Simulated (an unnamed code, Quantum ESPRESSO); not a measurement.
# KBr (Pm-3m): Raman and infrared activity, part 2 of 3

Which lines does KBr (Pm-3m) show in Raman and infrared spectra?

Quantum ESPRESSO 8.0 development, patched; DFT LDA, scalar-relativistic, plane waves, PseudoDojo norm-conserving pseudopotentials.

So far. Step 2 (A first look): A gap of 3.5 eV opens on this mesh, so the crystal is taken as an insulator; the start stands at -2.6 GPa. Step 4 (Self-consistent run for the response): The cell stands at -0.0060 GPa, close enough for phonons. The relaxed cell has a = 3.827 Å (conventional setting).

### 5. Linear response at Γ

At q = 0 one unit cell holds all displacements; symmetry groups them into irreducible representations that are solved one by one. The response to a field gives ε∞ and the Born charges, which polar modes need. Third-order response adds the Raman tensors.

The input, ph.in:

```
phonons
&INPUTPH
  prefix = 'x'
  outdir = './tmp'
  fildyn = 'g.dyn'
  tr2_ph = 1.0d-18
  epsil  = .true.
  lraman = .true.
  elop   = .true.
/
0.000000000000 0.000000000000 0.000000000000
```

Command:

```
> OMP_NUM_THREADS=1 mpirun -n 2 ph.x -nk 2 -in ph.in > ph.out
```

The program printed:

```text
[banners, grids, parts of the stress and lines that vanish by symmetry left out]
[banner, memory and clock lines left out]
Program PHONON v.8.0dev

     Dynamical matrices for q-points given in input
     (   1q-points):
       N         xq(1)         xq(2)         xq(3)
       1   0.000000000   0.000000000   0.000000000

     ./tmp/x.save/

     IMPORTANT: XC functional enforced from input :
     Exchange-correlation= PW
                           (   1   4   0   0   0   0   0)
     Any further DFT definition will be discarded
     Please, verify this is what you really want

     G-vector sticks info

     Reading collected, re-writing distributed wavefunctions in ./tmp/

     Number and degeneracy of irreps per q-point
       N         xq(1)         xq(2)         xq(3)   N irreps
       1   0.000000000   0.000000000   0.000000000       2
        3   3

     Calculation of q =    0.0000000   0.0000000   0.0000000

     phonons

     bravais-lattice index     =            1
     lattice parameter (alat)  =       7.2326  a.u.
     unit-cell volume          =     378.3447 (a.u.)^3
     number of atoms/cell      =            2
     number of atomic types    =            2
     kinetic-energy cut-off    =      72.0000  Ry
     charge density cut-off    =     288.0000  Ry
     convergence threshold     =      1.0E-18
     beta                      =       0.7000
     number of iterations used =            4
     Exchange-correlation= PW
                           (   1   4   0   0   0   0   0)

     celldm(1)=    7.23262  celldm(2)=    0.00000  celldm(3)=    0.00000
     celldm(4)=    0.00000  celldm(5)=    0.00000  celldm(6)=    0.00000

     crystal axes: (cart. coord. in units of alat)
               a(1) = (  1.0000  0.0000  0.0000 )
               a(2) = (  0.0000  1.0000  0.0000 )
               a(3) = (  0.0000  0.0000  1.0000 )

     reciprocal axes: (cart. coord. in units 2 pi/alat)
               b(1) = (  1.0000  0.0000  0.0000 )
               b(2) = (  0.0000  1.0000  0.0000 )
               b(3) = (  0.0000  0.0000  1.0000 )

     Atoms inside the unit cell:

     Cartesian axes

     site n.  atom      mass           positions (alat units)
        1  K      39.0983   tau(    1) = (    0.00000    0.00000    0.00000  )
        2  Br     79.9040   tau(    2) = (    0.50000    0.50000    0.50000  )

     Computing dynamical matrix for
                    q = (   0.0000000   0.0000000   0.0000000 )

     49 Sym.Ops. (with q -> -q+G )

     G cutoff =  381.6142  (  31343 G-vectors)     FFT grid: ( 40, 40, 40)
     number of k points=    20
                       cart. coord. in units 2pi/alat
        k(    1) = (   0.0000000   0.0000000   0.0000000), wk =   0.0092593
        k(    2) = (   0.0000000   0.0000000   0.1666667), wk =   0.0555556
        k(    3) = (   0.0000000   0.0000000   0.3333333), wk =   0.0555556
        [... further k-points left out ...]

     PseudoPot. # 1 for K  read from file:
     ./pseudo/K.upf
     Pseudo is Norm-conserving + core correction, Zval =  9.0

     PseudoPot. # 2 for Br read from file:
     ./pseudo/Br.upf
     Pseudo is Norm-conserving + core correction, Zval =  7.0

     Mode symmetry, O_h (m-3m)  point group:

     Electric field:
     Dielectric constant
     Born effective charges as d Force / d E
     Raman tensor
     Electro-optic tensor

     Atomic displacements:
     There are    2 irreducible representations

     Representation     1      3 modes -  To be done

     Representation     2      3 modes -  To be done

     Alpha used in Ewald sum =   2.8000

     Electric Fields Calculation

     The passes end when |ddv_scf|^2 is under  8.7E-20 (on this mesh; tr2_ph alone asks  1.0E-18)

      iter #   1   av.it.:   6.7
      thresh= 1.000E-02 alpha_mix =  0.700 |ddv_scf|^2 =  1.798E-07

      [... iterations left out ...]
      iter #   8   av.it.:  11.4
      thresh= 8.892E-10 alpha_mix =  0.700 |ddv_scf|^2 =  5.304E-20

     End of electric fields calculation

          Dielectric constant in cartesian axis

          (       3.146935112       0.000000000       0.000000000 )
          (       0.000000000       3.146935112       0.000000000 )
          (       0.000000000       0.000000000       3.146935112 )

          Effective charges (d Force / dE) in cartesian axis without acoustic sum rule applied (asr)

           atom    1  K     Mean Z*:        1.19472
      Ex  (        1.19472        0.00000        0.00000 )
      Ey  (        0.00000        1.19472        0.00000 )
      Ez  (        0.00000        0.00000        1.19472 )
           atom    2  Br    Mean Z*:       -1.20209
      Ex  (       -1.20209        0.00000        0.00000 )
      Ey  (        0.00000       -1.20209        0.00000 )
      Ez  (        0.00000        0.00000       -1.20209 )

          Effective charges Sum: Mean:       -0.00737
             -0.00737        0.00000        0.00000
              0.00000       -0.00737        0.00000
              0.00000        0.00000       -0.00737

          Effective charges (d Force / dE) in cartesian axis with asr applied:
           atom    1  K     Mean Z*:        1.19841
      E*x (        1.19841        0.00000        0.00000 )
      E*y (        0.00000        1.19841        0.00000 )
      E*z (        0.00000        0.00000        1.19841 )
           atom    2  Br    Mean Z*:       -1.19841
      E*x (       -1.19841        0.00000        0.00000 )
      E*y (        0.00000       -1.19841        0.00000 )
      E*z (        0.00000        0.00000       -1.19841 )

     Calling punch_plot_e
     Writing on file  drho

     Computing Pc [DH,Drho] |psi>

     Derivative coefficient:  0.001000    Threshold: 1.00E-12
     Message from routine dhdrhopsi:
     some bands at k + dk did not converge to eth_ns: the Raman tensors may be inaccurate, compare with a run at another eth_ns or dek
     Non-scf  u_k: avg # of iterations = 22.4
     Non-scf Du_k: avg # of iterations = 28.0

          Dielectric constant from finite-differences

          (       3.146935159       0.000000000       0.000000000 )
          (       0.000000000       3.146935159       0.000000000 )
          (       0.000000000       0.000000000       3.146935159 )

              Electro-optic tensor is defined as
            the derivative of the dielectric tensor
              with respect to one electric field
                 units are Rydberg a.u.

            to obtain the static chi^2 multiply by 1/2

            to convert to pm/Volt multiply per 2.7502

          Electro-optic tensor in cartesian axis:

          (       0.000000000       0.000000000       0.000000000 )
          (       0.000000000       0.000000000       0.000000000 )
          (       0.000000000       0.000000000       0.000000000 )

          (       0.000000000       0.000000000       0.000000000 )
          (       0.000000000       0.000000000       0.000000000 )
          (       0.000000000       0.000000000       0.000000000 )

          (       0.000000000      -0.000000000       0.000000000 )
          (       0.000000000       0.000000000       0.000000000 )
          (       0.000000000       0.000000000       0.000000000 )

          Electro-optic tensor: contribution #   1

          (       0.000000000       0.000000000       0.000000000 )
          (       0.000000000       0.000000000       0.000000000 )
          (       0.000000000       0.000000000       0.000000000 )

          (       0.000000000       0.000000000       0.000000000 )
          (       0.000000000       0.000000000       0.000000000 )
          (       0.000000000       0.000000000       0.000000000 )

          (       0.000000000       0.000000000       0.000000000 )
          (       0.000000000       0.000000000       0.000000000 )
          (       0.000000000       0.000000000       0.000000000 )

          Electro-optic tensor: contribution #   2

          (       0.000000000       0.000000000       0.000000000 )
          (       0.000000000       0.000000000      -0.000000000 )
          (       0.000000000       0.000000000       0.000000000 )

          (       0.000000000       0.000000000      -0.000000000 )
          (       0.000000000       0.000000000       0.000000000 )
          (      -0.000000000       0.000000000       0.000000000 )

          (       0.000000000       0.000000000       0.000000000 )
          (       0.000000000       0.000000000       0.000000000 )
          (       0.000000000       0.000000000       0.000000000 )

     Computing Second order response

      iter #   1   av.it.:   7.6
      thresh= 1.000E-02 alpha_mix =  0.700 |ddv_scf|^2 =  4.548E-07

      [... iterations left out ...]
      iter #  10   av.it.:  10.6
      thresh= 3.434E-11 alpha_mix =  0.700 |ddv_scf|^2 =  2.660E-21

          Raman tensor (au^-1) in cartesian axis

           atom      1
          (       0.000000000       0.000000000       0.000000000 )
          (       0.000000000       0.000000000       0.000000000 )
          (       0.000000000       0.000000000       0.000000000 )

          (       0.000000000       0.000000000       0.000000000 )
          (       0.000000000       0.000000000       0.000000000 )
          (       0.000000000       0.000000000       0.000000000 )

          (       0.000000000       0.000000000       0.000000000 )
          (       0.000000000       0.000000000       0.000000000 )
          (       0.000000000       0.000000000       0.000000000 )

           atom      2
          (       0.000000000       0.000000000       0.000000000 )
          (       0.000000000       0.000000000       0.000000000 )
          (       0.000000000       0.000000000       0.000000000 )

          (       0.000000000       0.000000000      -0.000000000 )
          (       0.000000000       0.000000000       0.000000000 )
          (      -0.000000000       0.000000000       0.000000000 )

          (       0.000000000      -0.000000000       0.000000000 )
          (      -0.000000000       0.000000000       0.000000000 )
          (       0.000000000       0.000000000       0.000000000 )

     Raman tensor (A^2)

     atom #    1    pol.  1
      0.000000000000E+00      0.000000000000E+00      0.000000000000E+00
      0.000000000000E+00      0.000000000000E+00      0.790383876031E-22
      0.000000000000E+00      0.790383876031E-22      0.000000000000E+00
     atom #    1    pol.  2
      0.000000000000E+00      0.000000000000E+00      0.000000000000E+00
      0.000000000000E+00      0.000000000000E+00      0.000000000000E+00
[...]
atom #    1    pol.  3
[...]
atom #    2    pol.  1
[...]
atom #    2    pol.  2
[...]
atom #    2    pol.  3
[...]
0.000000000000E+00      0.000000000000E+00      0.000000000000E+00

     Representation #   1 modes #   1   2   3

     Self-consistent Calculation

     The passes end when |ddv_scf|^2 is under  8.7E-20 (on this mesh; tr2_ph alone asks  1.0E-18)

      iter #   1   av.it.:   5.9
      thresh= 1.000E-02 alpha_mix =  0.700 |ddv_scf|^2 =  2.109E-07

      [... iterations left out ...]
      iter #   8   av.it.:  11.4
      thresh= 6.280E-10 alpha_mix =  0.700 |ddv_scf|^2 =  7.112E-20

     End of self-consistent calculation

     Convergence has been achieved

     Representation #   2 modes #   4   5   6

     Self-consistent Calculation

     The passes end when |ddv_scf|^2 is under  8.7E-20 (on this mesh; tr2_ph alone asks  1.0E-18)

      iter #   1   av.it.:   7.1
      thresh= 1.000E-02 alpha_mix =  0.700 |ddv_scf|^2 =  8.344E-07

      [... iterations left out ...]
      iter #   8   av.it.:  11.4
      thresh= 7.478E-10 alpha_mix =  0.700 |ddv_scf|^2 =  3.021E-20

     End of self-consistent calculation

     Convergence has been achieved

     Number of q in the star =    1
     List of q in the star:
          1   0.000000000   0.000000000   0.000000000

          Dielectric constant in cartesian axis

          (       3.146935112       0.000000000       0.000000000 )
          (       0.000000000       3.146935112       0.000000000 )
          (       0.000000000       0.000000000       3.146935112 )

          Effective charges (d Force / dE) in cartesian axis without acoustic sum rule applied (asr)

           atom    1  K     Mean Z*:        1.19472
      Ex  (        1.19472        0.00000        0.00000 )
      Ey  (        0.00000        1.19472        0.00000 )
      Ez  (        0.00000        0.00000        1.19472 )
           atom    2  Br    Mean Z*:       -1.20209
      Ex  (       -1.20209        0.00000        0.00000 )
      Ey  (        0.00000       -1.20209        0.00000 )
      Ez  (        0.00000        0.00000       -1.20209 )

          Effective charges Sum: Mean:       -0.00737
             -0.00737        0.00000        0.00000
              0.00000       -0.00737        0.00000
              0.00000        0.00000       -0.00737

          Effective charges (d Force / dE) in cartesian axis with asr applied:
           atom    1  K     Mean Z*:        1.19841
      E*x (        1.19841        0.00000        0.00000 )
      E*y (        0.00000        1.19841        0.00000 )
      E*z (        0.00000        0.00000        1.19841 )
           atom    2  Br    Mean Z*:       -1.19841
      E*x (       -1.19841        0.00000        0.00000 )
      E*y (        0.00000       -1.19841        0.00000 )
      E*z (        0.00000        0.00000       -1.19841 )

     Diagonalizing the dynamical matrix

     q = (    0.000000000   0.000000000   0.000000000 )

 **************************************************************************
     freq (    1) =      -0.024342 [THz] =      -0.811958 [cm-1]
     freq (    2) =      -0.024342 [THz] =      -0.811958 [cm-1]
     freq (    3) =      -0.024342 [THz] =      -0.811958 [cm-1]
     freq (    4) =       3.180778 [THz] =     106.099320 [cm-1]
     freq (    5) =       3.180778 [THz] =     106.099320 [cm-1]
     freq (    6) =       3.180778 [THz] =     106.099320 [cm-1]
 **************************************************************************

     Mode symmetry, O_h (m-3m)  point group:

     freq (   1-   3) =         -0.8  [cm-1]   --> T_1u G_15  G_4- I
     freq (   4-   6) =        106.1  [cm-1]   --> T_1u G_15  G_4- I
```

This step gave:

- miss of the charge sum rule: 0.007370 e
- largest acoustic frequency at the zone centre before the sum rule: -0.81 cm⁻¹
- highest optical zone-centre mode (no LO-TO term): 106.1 cm⁻¹
- lowest optical zone-centre mode: 106.1 cm⁻¹
- mean high-frequency dielectric constant: 3.147
- largest Born charge in size (third of the trace): 1.202 e

Born charge (rows field, columns displacement), before the sum rule (e), principal values of the symmetric part by kind of site:

```csv
atom,atoms with these values,low,middle,high,mean
K1,1,1.19,1.19,1.19,1.19
Br2,1,-1.20,-1.20,-1.20,-1.20
```

In full for Br2:

```
-1.20  0.00  0.00
 0.00 -1.20  0.00
 0.00  0.00 -1.20
```

High-frequency dielectric tensor:

```
3.15 0.00 0.00
0.00 3.15 0.00
0.00 0.00 3.15
```

The acoustic modes at Γ come out as far as 0.8 cm⁻¹ from zero, where they should vanish, a small numerical error; the Born charges miss their sum rule by 0.0074 e, which is good.

### 6. Zone-centre analysis

A rigid shift of the crystal must cost nothing, but grids and finite bases break this; the acoustic sum rule is imposed before the matrix is diagonalised again. With Born charges the intensities follow, and the static dielectric tensor.

The input, dynmat.in:

```
&INPUT
  fildyn = 'g.dyn'
  asr    = 'simple'
  fileig = 'dynmat.eig'
  lperm  = .true.
/
```

Command:

```
> dynmat.x -in dynmat.in > dynmat.out
```

The program printed:

```text
[banner, memory and clock lines left out]
Program DYNMAT v.8.0dev

     Reading Dynamical Matrix from file g.dyn
     ...Force constants read
     ...epsilon and Z* read
     ...Raman cross sections read
     A direction for q was not specified:TO-LO splitting will be absent

     Polarizability (A^3 units)
     multiply by 0.582871 for Clausius-Mossotti correction (not under assume_isolated = 'mt')
         9.578558    0.000000    0.000000
         0.000000    9.578558    0.000000
         0.000000    0.000000    9.578558

     IR activities are in (D/A)^2/amu units

# mode   [cm-1]    [THz]      IR
    1     -0.00   -0.0000    0.0000
    2     -0.00   -0.0000    0.0000
    3      0.00    0.0000    0.0000
    4    106.10    3.1809    1.2621
    5    106.10    3.1809    1.2621
    6    106.10    3.1809    1.2621

Electronic dielectric permittivity tensor (relative, adimensional)
         3.146935    0.000000    0.000000
         0.000000    3.146935    0.000000
         0.000000    0.000000    3.146935

 ... with zone-center polar mode contributions
         7.411785    0.000000   -0.000000
         0.000000    7.411785    0.000000
        -0.000000    0.000000    7.411785
```

This step gave:

* mean static dielectric constant: 7.412

Unit eigenvectors of the mass-weighted matrix after the sum rule; no LO-TO term. The modes at Γ (shares of kinetic energy by element, %):

```csv
mode,frequency (cm⁻¹),symmetry,K %,Br %
1,0.0,acoustic,33,67
2,0.0,acoustic,33,67
3,0.0,acoustic,33,67
4,106.1,T1u,67,33
5,106.1,T1u,67,33
6,106.1,T1u,67,33
```

Displacements in mode 4 (106.1 cm⁻¹), the largest set to 1:
```
K1   0.00  0.00  1.00
Br2  0.00  0.00 -0.49
```

Degenerate modes summed, no LO-TO term. Lines of the infrared spectrum (strongest = 100):

```csv
position (cm⁻¹),lines merged,label,"IR intensity, relative"
106,3,T1u,100
```

Static dielectric tensor (ions relaxed, fixed cell):

```
7.41 0.00 0.00
0.00 7.41 0.00
0.00 0.00 7.41
```

The rule moves no optical mode by more than 0.1 cm⁻¹.

### 7. Sum rules set otherwise (asr crystal)

The rule can be imposed in more than one way; the choices should agree where the raw error is small.

The input, dynmat.in:

```
&INPUT
  fildyn = 'g.dyn'
  asr    = 'crystal'
  fileig = 'dynmat.eig'
  lperm  = .true.
/
```

Command:

```
> dynmat.x -in dynmat.in > dynmat.out
```

The program printed:

```text
[banner, memory and clock lines left out]
Program DYNMAT v.8.0dev

     Reading Dynamical Matrix from file g.dyn
     ...Force constants read
     ...epsilon and Z* read
     ...Raman cross sections read
     Acoustic Sum Rule: || Z*(ASR) - Z*(orig)|| =    9.022912E-03
     Acoustic Sum Rule: ||dyn(ASR) - dyn(orig)||=    5.663694E-06
     A direction for q was not specified:TO-LO splitting will be absent

     Polarizability (A^3 units)
     multiply by 0.582871 for Clausius-Mossotti correction (not under assume_isolated = 'mt')
         9.578558    0.000000    0.000000
         0.000000    9.578558    0.000000
         0.000000    0.000000    9.578558

     IR activities are in (D/A)^2/amu units

# mode   [cm-1]    [THz]      IR
    1     -0.00   -0.0000    0.0000
    2      0.00    0.0000    0.0000
    3      0.00    0.0000    0.0000
    4    106.10    3.1808    1.2621
    5    106.10    3.1808    1.2621
    6    106.10    3.1808    1.2621

Electronic dielectric permittivity tensor (relative, adimensional)
         3.146935    0.000000    0.000000
         0.000000    3.146935    0.000000
         0.000000    0.000000    3.146935

 ... with zone-center polar mode contributions
         7.412068    0.000000   -0.000000
         0.000000    7.412068   -0.000000
        -0.000000   -0.000000    7.412068
```

Zone-centre frequencies as printed; negative means imaginary. Modes:

```csv
mode,frequency (cm⁻¹)
1,0
2,0
3,0
4,106.1
5,106.1
6,106.1
```

Against the first rule no mode moves by more than 0.1 cm⁻¹.

(Part 2 of 3 ends here.)

[Host names and launcher messages were left out of these logs when they were recorded.]

[Logs are printed without paths, hosts, clocks, repeated set-up lines and the standing remarks that a program may print on its own settings, such as how far it seeks lower states.]

[Hosts, paths, dates, database ids (printed as entryN), source tags and the programs' standing remarks are cut or masked in the printed files.]
